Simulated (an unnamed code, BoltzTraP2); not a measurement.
# Band extrema and thermoelectric coefficients of Zn2SeS, part 2 of 3

How do electrons and holes move in Zn2SeS? Find the band edges, their curvature and the transport coefficients against doping.

unnamed code; DFT PBEsol+D4, scalar-relativistic, plane waves, PAW.

So far, gap on the ground-state mesh (eV): step 2 (a first look on a coarse mesh) 1.37.

**3. Relaxing the structure**

Gaps and masses hang on the geometry, which is therefore relaxed at this level first.

input.yaml reads:

```yaml
crystal:
  lattice:
    - [1.95375, 1.127998, 6.383653]
    - [-1.95375, 1.127998, 6.383653]
    - [0.0, -2.255996, 6.383653]
  atoms:
    - { symbol: Zn, position: [0.003744, 0.003744, 0.003744] }
    - { symbol: Zn, position: [0.496377, 0.496377, 0.496377] }
    - { symbol: Se, position: [0.624527, 0.624527, 0.624527] }
    - { symbol: S, position: [0.125351, 0.125351, 0.125351] }
kpoints:
  mp_grid: { grid: [9, 9, 9] }
hamiltonian:
  xc: pbesol
  dispersion: d4
scf:
  occupations: { method: gaussian, width: 0.02 }
output:
  forces: true
  stress: true
  eigenvalues: true
  write_density: true
  write_potential: true
  elf: true
  volumetric_format: npy
relax:
  adjacent_minimum: "off"
  f_tol: 0.005
  max_steps: 80
  cell: { stress_tol: 0.05 }
```

Launch:

```sh
$ dft run input.yaml --threads 2 --pin off --max-ram 5120MiB --backend cpu --events-out ev --progress --plain --runs-dir out
```

Numbers of over 12 decimals in the logs are rounded to 6 here.

Log:

```text
[...]
Crystal: 4 atoms, lattice volume = 84.411 Å³
Basis set: ecut = 420 eV, 1701 PW (Γ), FFT grids on a1−a2, a2, −a2+a3, exchange–correlation on 54×96×54 points (8 copies of the dense FFT grid, shifted against one another)
Bands: 28, of which v1, the nominal top of the filled ones, is band 23 counted from 1 (22 counted from 0)
Symmetry: 6 space group operations
[...]
k-points: 85 of 729 (time reversal used)
[...]
SCF iter   1: F=—  HF=-12874.570749 eV  |F-HF|=—  |Δ(HF+E_count)|=         —  Δρ=4.78e-3  dr2=2.25e-2  ethr=1.77e-3  ⟨swp⟩=6.2  Hψ=11381  notcnv=0
[...]
SCF iter   8: F=-12874.563165 eV  HF=-12874.563165 eV  |F-HF|=7.08e-8  |Δ(HF+E_count)|=   3.39e-7  Δρ=8.31e-6  dr2=4.83e-8  ethr=2.17e-10  ⟨swp⟩=10.1  Hψ=17943  notcnv=0
SCF 1 converged in 8 iterations: F = -12874.563165 eV  dr2 = 4.83e-8
[...]
relax step   1: F+E_penalty+E_count = -12874.56316479 eV  Δ(F+E_penalty+E_count) = +0.000e0 eV  max|allowed force component| = 1.967e-2 eV/Å  Δτ_max = 0.0000 Å  P = -2.460 GPa  Ω = 84.411 Å³  (8 SCF iters, dr2 threshold 1.00e-7 eV, accepted)
Crystal: 4 atoms, lattice volume = 82.381 Å³
Basis set: ecut = 420 eV, 1617 PW (Γ), FFT grids on a1−a2, a2, −a2+a3, exchange–correlation on 54×96×54 points (8 copies of the dense FFT grid, shifted against one another)
[...]
iter 1 solved again at ethr=1.93e-6 eV; its pass at ethr=3.10e-3 eV (dr2=8.90e-4 eV) is discarded
[...]
SCF iter   6: F=-12874.584908 eV  HF=-12874.584907 eV  |F-HF|=5.98e-8  |Δ(HF+E_count)|=   1.23e-6  Δρ=7.47e-6  dr2=4.63e-8  ethr=8.70e-10  ⟨swp⟩=9.9  Hψ=20744  notcnv=0
SCF 2 converged in 6 iterations: F = -12874.584908 eV  dr2 = 4.63e-8
  Residual-converged pass: ⟨swp⟩=1.1  Hψ=2729  notcnv=0  max |occ|·‖R‖ = 7.1e-9 eV (tolerance 1.0e-8 eV)  dr2=4.63e-8  dr2_onsite=1.20e-8  max |Δocc| = 0.0e0
relax step   2: F+E_penalty+E_count = -12874.58490755 eV  Δ(F+E_penalty+E_count) = -2.174e-2 eV  max|allowed force component| = 4.225e-2 eV/Å  Δτ_max = 0.0039 Å  P = -0.825 GPa  Ω = 82.381 Å³  energy of the carried Pulay correction = +7.123e-4 eV  (6 SCF iters, dr2 threshold 4.00e-7 eV, accepted)
Crystal: 4 atoms, lattice volume = 81.385 Å³
[...]
SCF iter   6: F=-12874.587913 eV  HF=-12874.587913 eV  |F-HF|=7.60e-9  |Δ(HF+E_count)|=   2.46e-7  Δρ=7.90e-6  dr2=6.46e-8  ethr=8.70e-10  ⟨swp⟩=9.5  Hψ=19916  notcnv=0
SCF 3 converged in 6 iterations: F = -12874.587913 eV  dr2 = 6.46e-8
[...]
relax step   3: F+E_penalty+E_count = -12874.58791262 eV  Δ(F+E_penalty+E_count) = -3.005e-3 eV  max|allowed force component| = 6.787e-3 eV/Å  Δτ_max = 0.0049 Å  P = +0.057 GPa  Ω = 81.385 Å³  energy of the carried Pulay correction = +1.068e-3 eV  (6 SCF iters, dr2 threshold 4.00e-7 eV, accepted)
[...]
relax step   4: F+E_penalty+E_count = -12874.58790889 eV  Δ(F+E_penalty+E_count) = +3.739e-6 eV  max|allowed force component| = 1.963e-3 eV/Å  Δτ_max = 0.0006 Å  P = +0.001 GPa  Ω = 81.442 Å³  energy of the carried Pulay correction = +1.048e-3 eV  (6 SCF iters, dr2 threshold 9.34e-9 eV, accepted)
Basis set: ecut = 420 eV, 1617 PW (Γ), FFT grids on a1−a2, a2, −a2+a3, exchange–correlation on 54×90×54 points (8 copies of the dense FFT grid, shifted against one another)
[...]
SCF iter   7: F=-12874.586865 eV  HF=-12874.586865 eV  |F-HF|=4.91e-11  |Δ(HF+E_count)|=  7.82e-11  Δρ=2.41e-7  dr2=3.23e-11  ethr=1.00e-12  ⟨swp⟩=6.0  Hψ=11951  notcnv=0
SCF 5 converged in 7 iterations: F = -12874.586865 eV  dr2 = 3.23e-11
relax step   5: F+E_penalty+E_count = -12874.58686527 eV  Δ(F+E_penalty+E_count) = +1.044e-3 eV  max|allowed force component| = 1.813e-3 eV/Å  Δτ_max = 0.0000 Å  P = -0.000 GPa  Ω = 81.442 Å³  stress off target by 2.32e-3 GPa  SCF on the basis re-selected at this cell (its energy is not comparable with the rows above)  (7 SCF iters)
basis re-selected at this cell: Δ(F+E_penalty+E_count) = +1.044e-3 eV, ΔP = -0.001 GPa vs the last step (what re-selecting the basis moved, of the pressure what is left beyond the Pulay correction that the steps carried, after the strain that the cell walked since its last selection, with what the two solves' SCF thresholds leave and, on support functions, any second-order correction that the steps lacked; it is no measure of the basis error at this ecutwfc). The dense FFT grid was sized anew with the basis: this SCF ran on 27×45×27 points, the steps before it on 27×48×27, so part of this shift can come from that change (see relax.cell in the input reference). [rest of the remark cut]
SCF converged after 7 iterations
Free energy (F): -12874.586865 eV
[...]
Internal energy: -12874.586865 eV  (E = F + TS)
E sigma→0 (E₀):  -12874.586865 eV
Fermi energy:    7.688872 eV
[...]
--- Forces (eV/Å), atoms counted from 1 ---
  atom   1  Zn     0.00000000     0.00000000     0.00042639
  atom   2  Zn     0.00000000     0.00000000    -0.00181341
  atom   3  Se     0.00000000    -0.00000000     0.00104786
  atom   4  S      0.00000000    -0.00000000     0.00033873
  max |Σ_I F_I| component: 4.33e-7 eV/Å
--- Stress (GPa, compression-positive) ---
       -0.001341       0.000000       0.000000
        0.000000      -0.001341      -0.000000
        0.000000      -0.000000       0.002322
  P = ⅓ Tr σ = -0.0001 GPa (-0.001 kbar)
--- Band table (eV; the first three rows and the last of 85) ---
  k-point 0: bands = [... 19 lower, 5.6866, 6.7295, 6.9425, 6.9425, 8.4351, 9.7373, 12.7089, 12.7089, ... 1 higher]
  k-point 1: bands = [... 19 lower, 5.5495, 6.0017, 6.5741, 6.7209, 9.2259, 10.4241, 12.4014, 12.8506, ... 1 higher]
  k-point 2: bands = [... 19 lower, 4.6092, 5.2338, 6.1125, 6.2281, 10.2296, 11.0712, 11.9763, 12.8458, ... 1 higher]
  k-point 84: bands = [... 19 lower, 5.3083, 5.6500, 6.1143, 6.5679, 10.1570, 10.8262, 12.2508, 12.9984, ... 1 higher]
--- Relaxed structure (4 steps of the walk, 4 accepted, 1 SCFs on fresh bases) ---
  F+E_penalty+E_count = -12874.58686527 eV   max|allowed force component| = 1.813e-3 eV/Å   (the final SCF, on the basis selected at the relaxed cell)
  cell:  # Å, volume = 81.4421 Å³
    - [1.929945, 1.114255, 6.312021]
    - [-1.929945, 1.114255, 6.312021]
    - [-2.3666178327979296e-17, -2.228509, 6.312021]
  atoms:
    - { symbol: Zn, position: [0.00400672, 0.00400672, 0.00400672] }
    - { symbol: Zn, position: [0.496177, 0.496177, 0.496177] }
    - { symbol: Se, position: [0.624250, 0.624250, 0.624250] }
    - { symbol: S, position: [0.125565, 0.125565, 0.125565] }
```

The job ended after 36 s (2 threads of Intel Xeon Platinum 8488C (Sapphire Rapids), shared host; peak memory 0.55 GiB).

Relaxation path:

| step | energy less that of the first step (eV) | largest force component (eV/Å) | pressure (GPa) | volume (Å³) |
| --- | --- | --- | --- | --- |
| 1 | 0.0000 | 0.0197 | -2.46 | 84.41 |
| 2 | -0.0217 | 0.0422 | -0.82 | 82.38 |
| 3 | -0.0247 | 0.0068 | 0.06 | 81.38 |
| 4 | -0.0247 | 0.0020 | 0.00 | 81.44 |
| 5* | -0.0237 | 0.0018 | 0.00 | 81.44 |

Relaxation steps marked * repeat the geometry before them on a plane-wave basis chosen anew for their cell, so energy and pressure can jump there.

Forces are held to the 6 operations that the run works with; a distortion that breaks them can't arise in this run.

| conventional cell, symmetrised | before | after | change |
| --- | --- | --- | --- |
| a (Å) | 3.907 | 3.860 | -1.2 % |
| b (Å) | 3.907 | 3.860 | -1.2 % |
| c (Å) | 19.151 | 18.936 | -1.1 % |
| volume (Å³/atom) | 21.10 | 20.36 | -3.5 % |

The relaxed structure:

```xyz
4
Lattice="1.9299 1.1143 6.3120 -1.9299 1.1143 6.3120 0.0000 -2.2285 6.3120" Properties=species:S:1:pos:R:3 pbc="T T T"
Zn    0.0000    0.0000    0.0759
Zn    0.0000    0.0000    9.3956
Se    0.0000    0.0000   11.8208
S     0.0000    0.0000    2.3777
```

Numbers from this step:

```yaml
free_energy: -12874.5869 eV
pressure: -1.20e-4 GPa
energy_per_atom: -3218.6467 eV
volume_per_atom: 20.36 Å³
gap_on_the_ground_state_mesh: 1.493 eV
direct_gap_on_the_ground_state_mesh: 1.493 eV
```

Valence density in the ac plane of the conventional cell at fractional y = 0.000, with atoms of Zn and Se and S within 0.2 Å of it. It is the smooth field of the valence electrons, not physical close to the nuclei.

Ten steps, logarithmic in the rise over the least value, from '_' (0 e/Å³) to '@' (22 e/Å³), each cell a mean:
```
##++--::..............::==**
________............________
____________________________
__________........__________
________....::::::....______
__________..........________
____________________________
::::......................::
@@%%++::::..........::--**%%
%%##==::..________....--++%%
::::....______________..::::
@@##==::..__________..::++%%
@@##==::..............::++%%
....____............______..
____________________________
__________..........________
________....::::::....______
__________..........________
____________________________
::::......__________......::
::----::............::------
------::..________....::----
--::::..______________..::::
@@%%==::..________....--**@@
```
Columns run along a (3.9 Å), rows up along c (18.9 Å), edges of the conventional cell, whose origin can differ from the input's. Atoms in or near the plane, at fractional coordinates: Zn at (0.00, 0.00), Zn at (0.00, 0.50), Se at (0.00, 0.62), S at (0.00, 0.13).

ELF in the ac plane of the conventional cell at fractional y = 0.000, with atoms of Zn and Se and S within 0.2 Å of it. It is the smooth field of the valence electrons, not physical close to the nuclei.

Values, 24 rows by 14 columns, each cell a mean:
```
0.09 0.11 0.16 0.25 0.44 0.60 0.66 0.67 0.65 0.55 0.35 0.21 0.14 0.10
0.14 0.14 0.17 0.28 0.44 0.55 0.60 0.61 0.58 0.52 0.38 0.23 0.16 0.14
0.02 0.03 0.05 0.09 0.15 0.21 0.25 0.26 0.23 0.19 0.12 0.07 0.04 0.03
0.01 0.03 0.06 0.13 0.19 0.22 0.24 0.24 0.23 0.21 0.16 0.09 0.04 0.02
0.02 0.04 0.12 0.26 0.42 0.52 0.56 0.57 0.54 0.48 0.35 0.19 0.07 0.03
0.01 0.03 0.07 0.19 0.37 0.52 0.61 0.63 0.58 0.47 0.29 0.13 0.04 0.02
0.11 0.10 0.09 0.09 0.13 0.18 0.23 0.24 0.21 0.16 0.11 0.08 0.09 0.10
0.60 0.60 0.57 0.46 0.31 0.21 0.17 0.17 0.18 0.24 0.38 0.52 0.58 0.60
0.39 0.55 0.73 0.77 0.63 0.39 0.21 0.18 0.27 0.49 0.71 0.77 0.66 0.46
0.52 0.62 0.73 0.73 0.60 0.36 0.15 0.10 0.22 0.46 0.67 0.75 0.70 0.57
0.50 0.49 0.46 0.39 0.25 0.12 0.05 0.04 0.07 0.16 0.31 0.43 0.48 0.50
0.05 0.07 0.14 0.18 0.19 0.24 0.29 0.30 0.27 0.22 0.18 0.17 0.11 0.06
0.05 0.07 0.13 0.21 0.37 0.57 0.66 0.67 0.63 0.50 0.29 0.17 0.11 0.06
0.14 0.14 0.15 0.22 0.37 0.50 0.56 0.57 0.54 0.46 0.31 0.19 0.14 0.14
0.03 0.03 0.04 0.08 0.13 0.17 0.21 0.22 0.20 0.16 0.11 0.06 0.04 0.03
0.02 0.04 0.08 0.16 0.23 0.26 0.27 0.27 0.26 0.25 0.20 0.12 0.06 0.03
0.03 0.06 0.14 0.31 0.48 0.57 0.61 0.61 0.59 0.54 0.41 0.23 0.10 0.04
0.02 0.03 0.10 0.24 0.43 0.57 0.65 0.67 0.63 0.53 0.35 0.16 0.06 0.02
0.09 0.08 0.07 0.08 0.14 0.22 0.28 0.30 0.26 0.19 0.11 0.07 0.07 0.08
0.64 0.63 0.57 0.43 0.27 0.18 0.16 0.16 0.16 0.20 0.34 0.50 0.60 0.63
0.33 0.56 0.80 0.81 0.61 0.33 0.18 0.16 0.22 0.44 0.72 0.83 0.72 0.43
0.56 0.66 0.77 0.74 0.56 0.30 0.13 0.09 0.18 0.40 0.66 0.78 0.75 0.61
0.42 0.42 0.39 0.32 0.21 0.11 0.05 0.05 0.07 0.14 0.26 0.36 0.40 0.42
0.02 0.04 0.12 0.18 0.21 0.29 0.34 0.35 0.32 0.26 0.19 0.17 0.08 0.03
```
Columns run along a (3.9 Å), rows up along c (18.9 Å), edges of the conventional cell, whose origin can differ from the input's. Atoms in or near the plane, at fractional coordinates: Zn at (0.00, 0.00), Zn at (0.00, 0.50), Se at (0.00, 0.62), S at (0.00, 0.13).

Electrostatic potential energy in the ac plane of the conventional cell at fractional y = 0.000, with atoms of Zn and Se and S within 0.2 Å of it. With pseudopotentials it is smooth inside the atoms' cores, unlike the true potential.

Ten even steps from '_' (-29 eV) to '@' (12 eV), each cell a mean:
```
..::==##%%%%%%%%%%%%%%**--::
@@@@@@@@@@@@%%%%@@@@@@@@@@@@
@@@@@@@@@@@@@@@@@@@@@@@@@@@@
@@@@@@@@@@@@%%%%%%@@@@@@@@@@
@@@@@@@@@@%%%%%%%%%%@@@@@@@@
@@@@@@@@@@@@@@@@@@@@@@@@@@@@
@@@@@@@@@@@@@@@@@@@@@@@@@@@@
####%%@@@@@@%%%%%%@@@@%%%%##
**++==**%%@@@@@@@@%%##====**
++++==**%%@@@@@@@@@@%%++==++
**##%%@@@@@@@@@@@@@@@@%%####
__..--**%%@@@@@@@@@@%%++::__
__..--##%%@@%%%%@@@@%%++::__
%%%%@@@@@@@@@@@@@@@@@@@@%%%%
@@@@@@@@@@@@@@@@@@@@@@@@@@@@
@@@@@@@@@@%%%%%%%%@@@@@@@@@@
@@@@@@@@@@%%%%%%%%%%@@@@@@@@
@@@@@@@@@@@@%%%%@@@@@@@@@@@@
@@@@@@@@@@@@@@@@@@@@@@@@@@@@
##%%%%@@@@@@%%%%@@@@@@@@%%##
..__::**%%@@%%%%%%%%%%++..__
....==##@@@@@@@@@@@@%%**::..
****%%@@@@@@@@@@@@@@@@%%##**
____::**%%@@@@@@@@@@%%==..__
```
Columns run along a (3.9 Å; values clipped at the 3rd and 97th percentile), rows up along c (18.9 Å), edges of the conventional cell, whose origin can differ from the input's. Atoms in or near the plane, at fractional coordinates: Zn at (0.00, 0.00), Zn at (0.00, 0.50), Se at (0.00, 0.62), S at (0.00, 0.13).

**4. Tighter thresholds**

The runs that follow take small differences, which need a base closer to rest than an ordinary relaxation gives.

input.yaml reads:

```yaml
crystal:
  lattice:
    - [1.9299454733, 1.1142545385, 6.3120205077]
    - [-1.9299454733, 1.1142545385, 6.3120205077]
    - [0.0, -2.2285090771, 6.3120205077]
  atoms:
    - { symbol: Zn, position: [0.0040067192, 0.0040067192, 0.0040067192] }
    - { symbol: Zn, position: [0.4961771443, 0.4961771443, 0.4961771443] }
    - { symbol: Se, position: [0.6242498033, 0.6242498033, 0.6242498033] }
    - { symbol: S, position: [0.1255653332, 0.1255653332, 0.1255653332] }
kpoints:
  mp_grid: { grid: [9, 9, 9] }
hamiltonian:
  xc: pbesol
  dispersion: d4
scf:
  occupations: { method: fixed }
output:
  forces: true
  stress: true
  eigenvalues: true
relax:
  adjacent_minimum: "off"
  f_tol: 0.001
  max_steps: 60
  cell: { stress_tol: 0.01 }
```

Log:

```text
[...]
Crystal: 4 atoms, lattice volume = 81.442 Å³
Basis set: ecut = 420 eV, 1617 PW (Γ), FFT grids on a1−a3, a2−a3, a3, exchange–correlation on 54×54×90 points (8 copies of the dense FFT grid, shifted against one another)
Bands: 28, of which v1, the nominal top of the filled ones, is band 23 counted from 1 (22 counted from 0)
Symmetry: 6 space group operations
[...]
--- Relaxed structure (2 steps of the walk, 2 accepted, 1 SCFs on fresh bases) ---
[...]
cell:  # Å, volume = 81.4422 Å³
    - [1.929957, 1.114261, 6.311954]
    - [-1.929957, 1.114261, 6.311954]
    - [0, -2.228522, 6.311954]
  atoms:
    - { symbol: Zn, position: [0.00400854, 0.00400854, 0.00400854] }
    - { symbol: Zn, position: [0.496171, 0.496171, 0.496171] }
    - { symbol: Se, position: [0.624252, 0.624252, 0.624252] }
    - { symbol: S, position: [0.125567, 0.125567, 0.125567] }
[key lines of the parts left out:]
SCF converged after 7 iterations
Free energy (F): -12874.586865 eV
Fermi energy:    6.942548 eV
P = ⅓ Tr σ = -0.0003 GPa (-0.003 kbar)
```

It took 20 s on 2 threads; peak memory 0.53 GiB; 38 s of CPU time.

Little changed from the start: no atom moved by 0.005 Å and no cell edge by 0.1 %.

This step gave:

| Item | Value |
| --- | --- |
| pressure | -2.89e-4 GPa |
| gap on the ground-state mesh | 1.492 eV |
| direct gap on the ground-state mesh | 1.492 eV |

**5. Band mesh and path**

Transport needs the bands over the whole zone. They are solved at fixed density on 18×18×18 points, with empty bands.

input.yaml reads:

```yaml
crystal:
  lattice:
    - [1.9299568194, 1.1142610892, 6.3119542848]
    - [-1.9299568194, 1.1142610892, 6.3119542848]
    - [0.0, -2.2285221785, 6.3119542848]
  atoms:
    - { symbol: Zn, position: [0.0040085384, 0.0040085384, 0.0040085384] }
    - { symbol: Zn, position: [0.4961714889, 0.4961714889, 0.4961714889] }
    - { symbol: Se, position: [0.6242521556, 0.6242521556, 0.6242521556] }
    - { symbol: S, position: [0.1255668172, 0.1255668172, 0.1255668172] }
kpoints:
  mp_grid: { grid: [9, 9, 9] }
  band_path:
    path:
      - [[0.0, 0.0, 0.0], [-0.5, -0.5, -0.5], [-0.5, -0.18744233, -0.81255767]]
      - [[-0.18744233, 0.18744233, -0.5], [0.0, 0.0, -0.5], [0.0, 0.0, 0.0], [0.0, 0.34372117, -0.34372117]]
      - [[-0.34372117, 0.0, -0.65627883], [-0.5, 0.0, -0.5], [0.0, 0.0, 0.0]]
    npoints: 8
hamiltonian:
  xc: pbesol
  dispersion: d4
scf:
  occupations: { method: gaussian, width: 0.01 }
  n_extra_bands: 10
output:
  eigenvalues: true
  boltztrap: { nscf_kmesh: [18, 18, 18] }
checkpoint:
  read: start.run
  write: ck
  compress: false
  write_wavefunctions: false
  write_every: 100000
```

Log:

```text
Warning: checkpoint.read: basis.xc_grid differs: saved 2, current 1 (points along each axis for each point of the dense box; where the key is left out runs that use forces, runs that use the stress, dielectric runs by a finite field, finite-displacement phonons, runs of phonons.displacement_patterns under a GGA or a meta-GGA, phonons by method: dfpt, dielectric runs by the response, runs on support functions, runs on [...]
[...]
Crystal: 4 atoms, lattice volume = 81.442 Å³
Basis set: ecut = 420 eV, 1617 PW (Γ), FFT grids on a1−a3, a2−a3, a3
Bands: 33, of which v1, the nominal top of the filled ones, is band 23 counted from 1 (22 counted from 0)
Symmetry: 6 space group operations
[...]
k-points: 85 of 729 (time reversal used)
[...]
SCF iter   3: F=-12874.586935 eV  HF=-12874.586935 eV  |F-HF|=2.06e-10  |Δ(HF+E_count)|=  3.82e-10  Δρ=5.09e-7  dr2=8.97e-11  ethr=1.00e-12  ⟨swp⟩=1.8  Hψ=8097  notcnv=0
SCF 1 converged in 3 iterations: F = -12874.586935 eV  dr2 = 8.97e-11
[...]
NSCF: frozen V_eff on 59 k-points
[...]
SCF converged after 3 iterations
Free energy (F): -12874.586935 eV
[...]
Internal energy: -12874.586935 eV  (E = F + TS)
E sigma→0 (E₀):  -12874.586935 eV
Fermi energy:    7.688780 eV
[...]
--- Band table (eV; the first three rows and the last of 85) ---
  k-point 0: bands = [... 19 lower, 5.6864, 6.7296, 6.9425, 6.9425, 8.4350, 9.7371, 12.7087, 12.7087, ... 6 higher]
  k-point 1: bands = [... 19 lower, 5.5493, 6.0017, 6.5742, 6.7210, 9.2258, 10.4240, 12.4013, 12.8505, ... 6 higher]
  k-point 2: bands = [... 19 lower, 4.6093, 5.2335, 6.1126, 6.2282, 10.2295, 11.0711, 11.9763, 12.8457, ... 6 higher]
  k-point 84: bands = [... 19 lower, 5.3082, 5.6498, 6.1144, 6.5679, 10.1566, 10.8263, 12.2508, 12.9983, ... 6 higher]
```

Wall time 38 s (2 threads); peak memory 0.95 GiB.

Electronic bands along the path, in eV, zero at the Fermi level of the run; v1 is the highest filled band, c1 the lowest empty one:

| point | v4 | v3 | v2 | v1 | c1 | c2 | c3 | c4 |
| --- | --- | --- | --- | --- | --- | --- | --- | --- |
| Γ | -2.00 | -0.96 | -0.75 | -0.75 | 0.75 | 2.05 | 5.02 | 5.02 |
| halfway | -1.93 | -1.93 | -0.87 | -0.87 | 1.57 | 2.22 | 5.00 | 5.26 |
| T | -1.83 | -1.83 | -1.01 | -1.01 | 1.91 | 2.48 | 5.47 | 5.51 |
| halfway | -3.06 | -2.88 | -2.36 | -1.92 | 3.37 | 3.65 | 3.83 | 4.45 |
| H2 | -4.25 | -3.85 | -2.86 | -2.55 | 3.21 | 3.27 | 4.87 | 5.64 |
| jump to H0 | -4.25 | -3.85 | -2.86 | -2.55 | 3.21 | 3.27 | 4.87 | 5.64 |
| halfway | -4.11 | -3.85 | -2.97 | -2.68 | 3.97 | 4.42 | 4.53 | 4.93 |
| L | -3.66 | -3.41 | -2.98 | -2.28 | 2.78 | 3.22 | 4.70 | 4.97 |
| halfway | -3.41 | -2.54 | -1.73 | -1.59 | 2.71 | 3.38 | 4.23 | 5.32 |
| Γ | -2.00 | -0.96 | -0.75 | -0.75 | 0.75 | 2.05 | 5.02 | 5.02 |
| halfway | -3.80 | -3.14 | -2.44 | -1.35 | 3.04 | 4.21 | 4.61 | 5.18 |
| S0 | -4.41 | -3.79 | -2.92 | -2.56 | 2.99 | 4.03 | 4.54 | 5.43 |
| jump to S2 | -4.41 | -3.79 | -2.92 | -2.56 | 2.99 | 4.03 | 4.54 | 5.43 |
| halfway | -3.94 | -3.15 | -2.65 | -2.09 | 2.43 | 2.83 | 3.67 | 4.97 |
| F | -3.37 | -3.32 | -1.84 | -1.76 | 1.91 | 2.04 | 2.73 | 5.61 |
| halfway | -3.44 | -2.74 | -1.45 | -1.31 | 2.13 | 3.02 | 4.81 | 5.71 |
| Γ | -2.00 | -0.96 | -0.75 | -0.75 | 0.75 | 2.05 | 5.02 | 5.02 |

The path shows a direct gap of 1.49 eV (valence top at Γ, conduction bottom at Γ).

(Part 2 of 3 ends here.)

[Launcher and loader lines and one remark on files are left out of these logs.]

[Logs are printed without paths, hosts, clocks, repeated set-up lines and the standing remarks that a program may print on its own settings, such as how far it seeks lower states.]

[Hosts, paths, dates, database ids (printed as entryN), source tags and the programs' standing remarks are cut or masked in the printed files.]
